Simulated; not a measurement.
# ZrB2 (P6/mmm): cost and accuracy of phonon frequencies, part 2 of 2

Which level is worth its cost for the vibrations of ZrB2 (P6/mmm)?

DFT PBEsol, scalar-relativistic, plane waves, PAW; PAW set soft_1 (the session's first sound run).

So far, highest optical mode at the zone centre (no LO-TO term) (cm⁻¹): step 4 (phonons at this level, cutoff 420 eV, level PBEsol, PAW …) 787; step 6 (LDA, PAW; PAW set soft_1, cell volume -1.9 %) 797; step 8 (PBE, PAW; PAW set soft_1, cell volume +2.0 %) 767; step 10 (PBE+D3(BJ), PAW; PAW set soft_1) 797.

## 11. Relaxation at the next level, cutoff 500 eV, level r2SCAN, PAW; PAW set soft 1 (continued)

Relaxation path:

```
step  energy less that of the first step (eV)  largest force component (eV/Å)  pressure (GPa)  volume (Å³)
   1                                   0.0000                          0.0000            5.08        30.23
   2                                  -0.0044                          0.0000           -2.51        31.21
   3                                  -0.0106                          0.0000           -0.50        30.92
   4                                  -0.0108                          0.0000           -0.01        30.86
   5                                  -0.0108                          0.0000            0.00        30.86
  6*                                  -0.0112                          0.0000            0.00        30.86
```

Relaxation steps marked * repeat the geometry before them on a plane-wave basis chosen anew for their cell, so energy and pressure can jump there.

The run keeps the 24 symmetry operations that it works with, so distortions that break them were not tested.

```
conventional cell, symmetrised  before  after  change
                         a (Å)   3.155  3.167  +0.4 %
                         b (Å)   3.155  3.167  +0.4 %
                         c (Å)   3.507  3.552  +1.3 %
              volume (Å³/atom)   10.08  10.29  +2.1 %
```

The relaxed structure:

```xyz
3
Lattice="3.1672 0.0000 0.0000 -1.5836 2.7429 0.0000 0.0000 0.0000 3.5522" Properties=species:S:1:pos:R:3 pbc="T T T"
Zr    0.0000    0.0000    0.0000
B     0.0000    1.8286    1.7761
B     1.5836    0.9143    1.7761
```

The volume is 10.29 Å³/atom, +2.1 % against the base level.

The cell grew by 2.1 % in volume.

## 12. Phonons at this level, cutoff 500 eV, level r2SCAN, PAW; PAW set soft 1

input.yaml reads:

```yaml
crystal:
  lattice:
    - [3.1671935804, 0.0, 0.0]
    - [-1.5835967902, 2.7428700994, 0.0]
    - [0.0, 0.0, 3.5522044936]
  atoms:
    - { symbol: Zr, position: [0.0, 0.0, 0.0] }
    - { symbol: B, position: [0.3333333333, 0.6666666667, 0.5] }
    - { symbol: B, position: [0.6666666667, 0.3333333333, 0.5] }
kpoints:
  mp_grid: { grid: [15, 15, 12] }
hamiltonian:
  xc: r2scan
  pseudopotentials: { kind: paw, paw: { folder: soft_1 } }
scf:
  occupations: { method: methfessel_paxton, width: 0.2 }
output:
  eigenvalues: true
phonons:
  method: dfpt
```

On the command line:

```
$ dft run input.yaml --threads 4 --pin off --max-ram 16384MiB --backend cpu --events-out ev --progress --plain --runs-dir out
```

The job ended after 2.1 min (4 threads of Arm Neoverse V1, shared host; peak memory 1.5 GiB).

Patterns of degenerate modes are one choice out of their space. The modes at Γ (shares of kinetic energy by element, %):

```
mode  frequency (cm⁻¹)  symmetry  Zr %  B %
   1               0.0  acoustic    81   19
   2               0.0  acoustic    81   19
   3               0.0  acoustic    81   19
   4             454.2       E1u    19   81
   5             454.2       E1u    19   81
   6             469.3       A2u    19   81
   7             565.0       B1g     0  100
   8             776.3       E2g     0  100
   9             776.3       E2g     0  100
```

The highest optical mode at the zone centre (no LO-TO term) is 776.3 cm⁻¹, -11.1 cm⁻¹ against the base run, at a volume +2.1 % from the base. Acoustic zeros apart, the lowest mode solved is real, 454 cm⁻¹.

## 13. Comparing the runs

Times are for 4 threads of Arm Neoverse V1, shared host. Results by setting:

```
no.                            level  highest optical mode at the zone centre (no LO-TO term) (cm⁻¹)  volume per atom (Å³)  lowest optical zone-centre mode (cm⁻¹)     time  memory (GiB)
  1      PBEsol, PAW; PAW set soft_1                                                           787.5                 10.08                                   461.8     19 s          0.83
  2         LDA, PAW; PAW set soft_1                                                           796.6                 9.886                                   467.7     18 s          0.81
  3         PBE, PAW; PAW set soft_1                                                           767.3                 10.28                                   448.9     19 s          0.83
  4  PBE+D3(BJ), PAW; PAW set soft_1                                                           796.9                 10.02                                   464.8     19 s          0.82
  5      r2SCAN, PAW; PAW set soft_1                                                           776.3                 10.29                                   454.2  2.1 min           1.5
```

## 14. The ladder

All rungs together, with their cost.

Cost is the CPU time of the rung's last relaxation and its phonon run. Ladder, by row:

```
                          level  volume (Å³/atom)  gap on mesh (eV)  highest optical mode at Γ (cm⁻¹)  lowest solved mode, acoustic zeros apart (cm⁻¹)  highest frequency (cm⁻¹)  zero-point energy (eV/cell)  mean ε∞  core-minutes
    PBEsol, PAW; PAW set soft_1             10.08                 0                             787.5                                            461.8                         –                            –        –           1.4
       LDA, PAW; PAW set soft_1             9.886                 0                             796.6                                            467.7                         –                            –        –           1.7
       PBE, PAW; PAW set soft_1             10.28                 0                             767.3                                            448.9                         –                            –        –           1.8
PBE+D3(BJ), PAW; PAW set soft_1             10.02                 0                             796.9                                            464.8                         –                            –        –           1.5
    r2SCAN, PAW; PAW set soft_1             10.29                 0                             776.3                                            454.2                         –                            –        –           8.9
```

## 15. Summary of results

* highest optical mode at the zone centre (no LO-TO term), PBEsol, PAW; PAW set soft_1: 787 cm⁻¹
* highest optical mode at the zone centre (no LO-TO term), LDA, PAW; PAW set soft_1: 797 cm⁻¹
* highest optical mode at the zone centre (no LO-TO term), PBE, PAW; PAW set soft_1: 767 cm⁻¹
* highest optical mode at the zone centre (no LO-TO term), PBE+D3(BJ), PAW; PAW set soft_1: 797 cm⁻¹
* highest optical mode at the zone centre (no LO-TO term), r2SCAN, PAW; PAW set soft_1: 776 cm⁻¹

By the CPU time of the phonon run, the cheapest rung within 2 % of the dearest one (r2SCAN, PAW; PAW set soft_1, 776 cm⁻¹) in this frequency is PBEsol, PAW; PAW set soft_1 (787 cm⁻¹). Cost alone does not say which rung is right; that takes a measurement or a higher method. Across the rungs the highest optical mode at the zone centre (no LO-TO term) spans 767 cm⁻¹ (PBE, PAW; PAW set soft_1) to 797 cm⁻¹ (PBE+D3(BJ), PAW; PAW set soft_1), a spread of 3.8 % of the base value, while the cell spans 9.89 (LDA, PAW; PAW set soft_1) to 10.29 Å³/atom (r2SCAN, PAW; PAW set soft_1). The phonon runs cost from 67 s (LDA, PAW; PAW set soft_1) to 7.9 min (r2SCAN, PAW; PAW set soft_1) of CPU time. The lowest optical mode at Γ spans 449 cm⁻¹ (PBE, PAW; PAW set soft_1) to 468 cm⁻¹ (LDA, PAW; PAW set soft_1). With no gap, or one that is small against the smearing, the frequencies hang on the k mesh and the smearing, most of all near Kohn anomalies. The PAW files were made for PBE and serve the other functionals too. In the phonons the program treats the change of the C6 weights of the dispersion term with coordination only in part. These are harmonic frequencies at zero temperature: anharmonic shifts, linewidths and thermal expansion are left out.

[Logs are printed without paths, hosts, clocks, repeated set-up lines and the standing remarks that a program may print on its own settings, such as how far it seeks lower states.]

[Hosts, paths, dates, database ids (printed as entryN), source tags and the programs' standing remarks are cut or masked in the printed files.]
